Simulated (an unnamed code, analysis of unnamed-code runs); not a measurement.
# Calculated records

**KPF6 (R-3):V_K (0), patterns of moments**

The cell holds 63 atoms: 8 P, 48 F and 7 K. Its edges and angles: a = 9.659 Å, b = 9.659 Å, c = 9.659 Å, α = 98.2°, β = 98.2°, γ = 98.2°. It derives from KPF6 (space group R-3). Nearest the centre at fractional (0.250, 0.250, 0.250): F4 at 2.95 Å, F3 at 2.96 Å, F2 at 2.96 Å, F6 at 2.96 Å, F5 at 2.96 Å, F7 at 2.96 Å, F39 at 2.96 Å, F18 at 2.97 Å.

| Property | Result |
| --- | --- |
| method | plane-wave PAW DFT, PBEsol; single point of a defect supercell from a chosen pattern of moments, total moment held; PAW set soft_1 (and 1 further level or step) |
| program | unnamed code and analysis of the unnamed code runs 0.2.0 |
| settings of one run | cutoff 420 eV, 1×1×1 k-mesh, smearing width 0.01 eV, host energy dense -883.089 eV/atom, host miss at planned k 0.000732088 eV/atom, planned k 1x1x1 Gamma-centred, pattern (0, 0, 0, 1), neighbours (3, 2, 1, 5), PAW set soft 1, cell from the host's, relaxed in a run of its own |
| cost | 6 runs, 3.1 min in all on 4 threads of Arm Neoverse V1, shared host (the runs of this entry) |
| notes | The run is spin-polarised, with a total moment of 1.00 μB a cell (absolute 1.10). One k-point samples the zone, so gaps and level spacings can miss the band edges. Limits: sampling at the zone centre alone can move energies of charged and open-shell states by tenths of an eV or more in cells of this size; PBEsol makes the gap too small and tends to spread out bound carriers. |
| lowest total moment (PBEsol) | 1 μB |
| next total moment (PBEsol) | 3 μB, 7.493 eV higher |

Under PBEsol the 6 starts end in 2 distinct energies; a total of 1 μB lies lowest, 7.493 eV under 3 μB. In the lowest state the spheres of these neighbours hold 0.08 of the 1 μB, so most of the spin lies outside them or farther off.

[Hosts, paths, dates, database ids (printed as entryN), source tags and the programs' standing remarks are cut or masked in the printed files.]
